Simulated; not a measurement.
**Ba2ZrO4 (I4/mmm):V_O (site 1), thermodynamic levels from a 112-atom cell**

Wanted: the transition levels of a vacancy in Ba2ZrO4 (I4/mmm), from a cell of 112 host atoms with 1 O taken out.

Program: an electronic-structure code. Level of theory: place-levels on PBE0 form with 0.219 exact exchange runs: charge-transition levels and formation energies with image-charge correction and potential alignment at the atomic sites. Results are calculated unless marked as measured.

Report form: the programs' logs are mostly left out.

In doubt: the hybrid run may have settled on a false gap or state (in some of the runs), so the values of those runs are not to be relied on.

## 1. The structure

The cell holds 111 atoms: 32 Ba, 16 Zr and 63 O. Cell: a = 11.800 Å, b = 11.800 Å, c = 13.325 Å, α = 90.0°, β = 90.0°, γ = 90.0°. It derives from Ba2ZrO4 (space group I4/mmm). Nearest the centre at fractional (0.375, 0.375, 0.500): Zr38 at 2.09 Å, Zr65 at 2.09 Å, Ba8 at 2.86 Å, Ba4 at 2.86 Å, Ba84 at 2.86 Å, Ba88 at 2.86 Å, O77 at 2.95 Å, O22 at 2.95 Å.

Screening for the image-charge correction: ε∞ = (4.51, 4.51, 4.67), ε0 = (59.14, 59.14, 21.23), computed on the host (DFPT, PBEsol).

The cell's shortest repeat is 11.8 Å.

## 2. What was run first

Levels follow from differences of total energies between charge states, each relaxed by itself.

Random displacements of about 0.08 Å break the site symmetry at the start, so that the relaxation can reach a distorted minimum if there is one. Forces are taken at the zone centre alone. The cell holds 1 electron more than the neutral one, with a uniform background that keeps it neutral on the whole. The electron count is odd, so at least one spin is unpaired; this run locks the moment at 1 μB.

One of the inputs; charge, spin and start change from state to state.

Contents of qm1_M1.relax/input.yaml:

```yaml
crystal:
  lattice:
    - [4.17194428, 4.17194428, 0.0]
    - [-4.17194428, 4.17194428, 0.0]
    - [0.0, 0.0, 13.32458511]
  atoms:
    - { symbol: Ba, position: [0.0, 0.0, 0.647047] }
    - { symbol: Ba, position: [0.0, 0.5, 0.147047] }
    - { symbol: Ba, position: [0.5, 0.0, 0.147047] }
    - { symbol: Ba, position: [0.5, 0.5, 0.647047] }
    - { symbol: Ba, position: [0.0, 0.0, 0.352953] }
    - { symbol: Ba, position: [0.0, 0.5, 0.852953] }
    - { symbol: Ba, position: [0.5, 0.0, 0.852953] }
    - { symbol: Ba, position: [0.5, 0.5, 0.352953] }
[... 16 atom lines left out ...]
    - { symbol: O, position: [0.25, 0.25, 0.5] }
    - { symbol: O, position: [0.25, 0.75, 0.0] }
    - { symbol: O, position: [0.75, 0.25, 0.0] }
    - { symbol: O, position: [0.75, 0.75, 0.5] }
  supercell: [2, 2, 1]
  defects: [{ vacancy: 27 }]
total_charge: -1
basis:
  ecutwfc: 420
  xc_grid: 2
hamiltonian:
  xc: pbesol
kpoints:
  mp_grid: { grid: [1, 1, 1] }
magnetization:
  spin_polarized: true
  initial_magnetization: 1
  spin_locking: { lock_magnetization: hard }
scf:
  occupations: { method: fixed }
  max_iter: 80
output:
  forces: true
  charged_corrections:
    epsilon: [4.51, 4.51, 4.67]
    static_epsilon: [59.14, 59.14, 21.23]
    defect_position: [0.375, 0.375, 0.5]
relax:
  f_tol: 0.02
  max_steps: 60
  random_displacement: { amplitude: 0.08, seed: 3720 }
checkpoint:
  write: "../qm1_M1.relax.run"
  compress: false
  write_wavefunctions: true
  write_every: 100000
```

The run is started by

```console
dft run input.yaml --threads 32 --pin off --max-ram 131891MiB --backend cuda --events-out ev --progress --plain --runs-dir out
```

Exact exchange opens the gap and lessens the self-interaction that spreads bound carriers; this run is a single point, since a relaxation would cost many times more.

The run of this state that the levels use, under PBE0 form with 0.219 exact exchange:

Contents of qm1_M1.hyb2/input.yaml:

```yaml
crystal:
  checkpoint: "../qm1_M1.relax.run"
  host: checkpoint
total_charge: -1
basis:
  ecutwfc: 420
  xc_grid: 2
hamiltonian:
  xc: { preset: pbe0, exx: 0.219 }
kpoints:
  mp_grid: { grid: [1, 1, 1] }
magnetization:
  spin_polarized: true
  initial_magnetization: 1
  spin_locking: { lock_magnetization: hard }
scf:
  occupations: { method: fixed }
  max_iter: 80
output:
  forces: true
  charged_corrections:
    epsilon: [4.51, 4.51, 4.67]
    static_epsilon: [59.14, 59.14, 21.23]
    defect_position: [0.375, 0.375, 0.5]
  eigenvalues: true
checkpoint:
  read: "../qm1_M1.relax.run"
  write: "../qm1_M1.hyb2.run"
  compress: false
  write_wavefunctions: true
  write_every: 100000
```

Relaxations under PBEsol at the zone centre alone; times on 1 × NVIDIA GB200 with 32 threads of Arm Neoverse V2, shared host:

| charge | moment (μB) | occupations | outcome | steps | largest displacement against the far atoms (Å) | time |
| --- | --- | --- | --- | --- | --- | --- |
| −1 | 1 | fixed | converged | 9 | 0.16 | 15 s |
| 0 | 0 | fixed | converged | 8 | 0.19 | 7.3 s |
| +1 | 1 | fixed | converged | 5 | 0.31 | 6.6 s |
| +2 | 0 | fixed | converged | 15 | 0.47 | 12 s |

Single points under PBE0 form with 0.219 exact exchange at the zone centre alone; times on 1 × NVIDIA GB200 with 32 threads of Arm Neoverse V2, shared host:

| charge | moment (μB) | occupations | outcome | time |
| --- | --- | --- | --- | --- |
| −1 | 1 | fixed | converged | 48 s |
| 0 | 0 | fixed | converged | 13 s |
| +1 | 1 | fixed | converged | 21 s |
| +2 | 0 | fixed | converged | 13 s |

Distances (Å) from the ideal centre to the nearest atoms after relaxation with PBEsol:

| charge | moment (μB) | 1. | 2. | 3. | 4. | 5. | 6. |
| --- | --- | --- | --- | --- | --- | --- | --- |
| −1 | 1 | Zr 2.08 | Zr 2.09 | Ba 2.88 | Ba 2.88 | Ba 2.89 | O 2.89 |
| 0 | 0 | Zr 2.09 | Zr 2.10 | O 2.82 | O 2.82 | Ba 2.85 | Ba 2.85 |
| +1 | 1 | Zr 2.15 | Zr 2.16 | O 2.72 | O 2.72 | O 2.83 | O 2.84 |
| +2 | 0 | Zr 2.21 | Zr 2.22 | O 2.56 | O 2.57 | O 2.62 | O 2.63 |

## 3. place-levels, PBEsol

PBEsol on the same structure is run to see how far the result rests on the functional, though not on the errors that semilocal functionals share.

qm1_M1.semi/input.yaml, as its differences from qm1_M1.hyb2/input.yaml of step 2:

```diff
@@ -8,3 +8,3 @@
 hamiltonian:
-  xc: { preset: pbe0, exx: 0.219 }
+  xc: pbesol
 kpoints:
@@ -25,7 +25,9 @@
   eigenvalues: true
+  eigenstates: { localisation: true }
+  efg: {}
 checkpoint:
   read: "../qm1_M1.relax.run"
-  write: "../qm1_M1.hyb2.run"
+  write: "../qm1_M1.semi.run"
   compress: false
-  write_wavefunctions: true
+  write_wavefunctions: false
   write_every: 100000
```

It took 5.5 s on 1 × NVIDIA GB200 with 32 threads of Arm Neoverse V2, shared host; peak memory 2.7 GiB.

Contents of levels.semi.yaml:

```yaml
host:
  run: host.semi.run
states: [qm1_M1.semi.run, q0.semi.run, qp1_M1.semi.run, qp2.semi.run]
geometry_from:
  qm1_M1.semi.run: qm1_M1.relax.run
  q0.semi.run: q0.relax.run
  qp1_M1.semi.run: qp1_M1.relax.run
  qp2.semi.run: qp2.relax.run
chemical_potentials:
  O:
    energy: -558.282649
    dataset: "<sha256 of the dataset>"
```

The run is started by

```console
dft place-levels levels.semi.yaml -- --threads 32 --pin off --max-ram 131891MiB
```

Run time: 0.29 s. Hardware: 32 threads.

Under PBEsol the gap is 2.96 eV, (+2/+1) 2.29, (+1/0) 2.85, (0/−1) 2.95 eV.

## 4. Another choice

In this try the input is made faulty on purpose, to show what that does.

A choice is tested by changing it alone.

levels.semi.try.yaml is levels.semi.yaml with these lines changed:

```diff
+epsilon: [4.51, 4.51, 4.67]
+static_epsilon: [4.51, 4.51, 4.67]
```

The run is started by

```console
dft place-levels levels.semi.try.yaml -- --threads 32 --pin off --max-ram 131891MiB
```

The job ended after 0.26 s (32 threads of Arm Neoverse V2, shared host).

The change: the electronic dielectric constant for relaxed ions.

Levels in eV above the valence top; the changed ones are not the defect's:

|  | gap (eV) | (+2/+1) | (+1/0) | (0/−1) |
| --- | --- | --- | --- | --- |
| changed | 2.96 | 1.65 | 2.64 | 2.96 |
| as set up | 2.96 | 2.29 | 2.85 | 2.95 |

The largest shift is 0.64 eV, band-filling terms included.

## 5. Placing the levels, HSE06

qm1_M1.hyb/input.yaml, as its differences from qm1_M1.semi/input.yaml of step 3:

```diff
@@ -8,3 +8,3 @@
 hamiltonian:
-  xc: pbesol
+  xc: hse06
 kpoints:
@@ -29,3 +29,3 @@
   read: "../qm1_M1.relax.run"
-  write: "../qm1_M1.semi.run"
+  write: "../qm1_M1.hyb.run"
   compress: false
```

Wall time 51 s (1 × NVIDIA GB200 with 32 threads); peak memory 4.3 GiB.

Contents of levels.hyb.yaml:

```yaml
host:
  run: host.hyb.run
states: [qm1_M1.hyb.run, q0.hyb.run, qp1_M1.hyb.run, qp2.hyb.run]
geometry_from:
  qm1_M1.hyb.run: qm1_M1.relax.run
  q0.hyb.run: q0.relax.run
  qp1_M1.hyb.run: qp1_M1.relax.run
  qp2.hyb.run: qp2.relax.run
chemical_potentials:
  O:
    energy: -564.676429
    dataset: "<sha256 of the dataset>"
```

The run is started by

```console
dft place-levels levels.hyb.yaml -- --threads 32 --pin off --max-ram 131891MiB
```

Elapsed: 0.3 s, on 32 threads.

Under HSE06 the gap is 4.56 eV, (+2/+1) 3.20, (+1/0) 3.94, (0/−1) 4.38 eV.

## 6. Levels against the band edges, PBE0 form with 0.219 exact exchange

A charged cell interacts with its images and the background, and its potential has another zero than the host's. place-levels removes the first by a point-charge model, screened by the static dielectric constant since the ions have relaxed around the charge, and the second by comparing potentials at atoms far from the defect.

The host is a run of the defect-free crystal in the same cutoffs, grids and k-points, so that basis and sampling errors cancel in part in the differences. The host is run in a cell of 28 atoms on a matching mesh. Its band edges are searched through the zone by a band path, so the gap is smaller than, or equal to, that on the mesh.

Contents of levels.hyb2.yaml:

```yaml
host:
  run: host.hyb2.run
states: [qm1_M1.hyb2.run, q0.hyb2.run, qp1_M1.hyb2.run, qp2.hyb2.run]
geometry_from:
  qm1_M1.hyb2.run: qm1_M1.relax.run
  q0.hyb2.run: q0.relax.run
  qp1_M1.hyb2.run: qp1_M1.relax.run
  qp2.hyb2.run: qp2.relax.run
```

The run is started by

```console
dft place-levels levels.hyb2.yaml -- --threads 32 --pin off --max-ram 131891MiB
```

Wall time 0.29 s (32 threads).

Under PBE0 form with 0.219 exact exchange the gap is 5.03 eV, (+2/+1) 3.40, (+1/0) 4.14, (0/−1) 4.58 eV; the stage before (HSE06) gave a gap of 4.56 eV and levels within 0.20 eV of these.

Levels between the charges placed, in eV above the valence top:

|  | gap (eV) | (+2/+1) | (+1/0) | (0/−1) |
| --- | --- | --- | --- | --- |
| PBE0 form with 0.219 exact exchange | 5.03 | 3.40 | 4.14 | 4.58 |

Corrections by state:

| charge | moment (μB) | image terms and alignment (eV) | band filling (eV) | ε used | over the lowest of its charge, as the program ranks them, band filling apart (eV) |
| --- | --- | --- | --- | --- | --- |
| +2 | 0.0 | 0.134 | - | principal values (21.23, 59.14, 59.14) | 0.000 |
| +1 | 1.0 | 0.005 | - | principal values (21.23, 59.14, 59.14) | 0.000 |
| 0 | 0.0 | 0.000 | - | - | 0.000 |
| −1 | 1.0 | -0.064 | - | principal values (21.23, 59.14, 59.14) | 0.000 |

From the program's caveats on the states, each cut to its opening words:

- charge +2, +1 (1 μB), −1 (1 μB): how wide its charge is, is not read beside other atoms or cores, and a band state would take no correction
- charge +2, +1 (1 μB), 0, −1 (1 μB): its only k-point is the zone centre, where a defect's energies can be off by tenths of an eV or more
- charge +2: the host's ions (past the first shell or, of a walk that freed a part, those that it held) aren't shown at rest: they stand up to 0.471 Å off their sites, 0.91 [...]
- charge +2: its sublattices stand up to 0.0160 Å off the host's, which by the two runs' forces adds about -0.07 eV to its energy against the host's, and moves the band [...]
- charge +2: its displacements don't fall off away from the defect: farther atoms stand 0.042 Å off the host's places
- charge +1 (1 μB): its sublattices stand up to 0.0120 Å off the host's, which by the two runs' forces adds about -0.06 eV to its energy against the host's, and moves the band [...]
- charge +1 (1 μB), −1 (1 μB): flagged: stability check not made
- charge 0: its sublattices stand up to 0.0066 Å off the host's, which by the two runs' forces adds about -0.04 eV to its energy against the host's, and moves the band [...]
- charge 0: its displacements don't fall off away from the defect: farther atoms stand 0.04 Å off the host's places
- charge −1 (1 μB): its alignment with the host at atomic sites is doubtful: the mean over the far sites moves by -0.2338 eV from their farther parts to their nearer, more than [...]
- charge −1 (1 μB): the host's ions (past the first shell or, of a walk that freed a part, those that it held) aren't shown at rest: they stand up to 0.160 Å off their sites, 0.39 [...]
- charge −1 (1 μB): the far atoms show a dipole or second moment of the defect's charge, for which the correction takes or leaves out 0.051 eV: further moments aren't read, and [...]
- charge −1 (1 μB): its displacements don't fall off away from the defect: farther atoms stand 0.039 Å off the host's places
- charge −1 (1 μB): flagged: frontier gap under zero transfer term shift

## 7. What a wrong or other choice does

The levels are placed again with one choice changed, to see how much they rest on it.

levels.hyb2.try.yaml is levels.hyb2.yaml with these lines changed:

```diff
+epsilon: [4.51, 4.51, 4.67]
+static_epsilon: [4.51, 4.51, 4.67]
```

The run is started by

```console
dft place-levels levels.hyb2.try.yaml -- --threads 32 --pin off --max-ram 131891MiB
```

Wall time 0.26 s (32 threads of Arm Neoverse V2, shared host).

The change: the electronic dielectric constant for relaxed ions.

Levels in eV above the valence top; the changed ones are not the defect's:

|  | gap (eV) | (+2/+1) | (+1/0) | (0/−1) |
| --- | --- | --- | --- | --- |
| changed | 5.03 | 2.76 | 3.93 | 4.88 |
| as set up | 5.03 | 3.40 | 4.14 | 4.58 |

The largest shift is 0.64 eV.

## 8. The ladder

Levels between neighbouring charges, in eV above each run's own valence top:

|  | gap (eV) | (+2/+1) | (+1/0) | (0/−1) | GPU time a state at this stage (restarts are quicker than cold starts) |
| --- | --- | --- | --- | --- | --- |
| PBEsol, zone centre alone | 2.96 | 2.29 | 2.85 | 2.95 | 3.9 s |
| HSE06 on PBEsol structures, zone centre alone | 4.56 | 3.20 | 3.94 | 4.38 | 27 s |
| PBE0 form with 0.219 exact exchange on PBEsol structures, zone centre alone | 5.03 | 3.40 | 4.14 | 4.58 | 24 s |

## 9. What came out

- gap of the host: 5.03 eV (PBE0 form with 0.219 exact exchange)
- level (plus 2/plus 1): 3.40 eV above the valence top
- level (plus 1/0): 4.14 eV above the valence top
- level (0/minus 1): 4.58 eV above the valence top
- lowest of the charges placed, just above the valence top (0.02 eV): +2
- lowest of the charges placed, just below the conduction bottom (0.02 eV): −1

**Reading.** Of the charges placed (−1, 0, +1 and +2), the lowest changes at 3.40 eV (+2/+1), 4.14 eV (+1/0) and 4.58 eV (0/−1) above the valence top, in a gap of 5.03 eV. Charges above +2 and below −1 were not placed, so these runs say nothing of levels that involve them. States placed: +2 at 0 μB; +1 at 1 μB; 0 at 0 μB; −1 at 1 μB. Other spin states or structures, where not listed, weren't placed. The program doubts the alignment of potentials for at least one state, a sign that the cell is small. What this leaves open: sampling at the zone centre alone can move energies of charged and open-shell states by tenths of an eV or more in cells of this size; the static dielectric constant is over ten times the electronic one, which points to a soft mode and may be far too large; spin–orbit coupling, which can matter with heavy atoms, is left out; the structures are those of PBEsol; force components of up to 0.36 eV/Å remain in a run at the final settings.

[Logs are printed without paths, hosts, clocks, repeated set-up lines and the standing remarks that a program may print on its own settings, such as how far it seeks lower states.]

[Hosts, paths, dates, database ids (printed as entryN), source tags and the programs' standing remarks are cut or masked in the printed files.]

[Where a table of states has a column of steps, it counts the stored structures, which are thinned; the runs took as many ionic steps or more.]

[A defect's name tells the site on which it was built; relaxed atoms can leave that site.]

[For some hosts the program warned that the k-mesh of the response run may be too coarse for force constants and the static dielectric constant; such warnings are not shown here.]
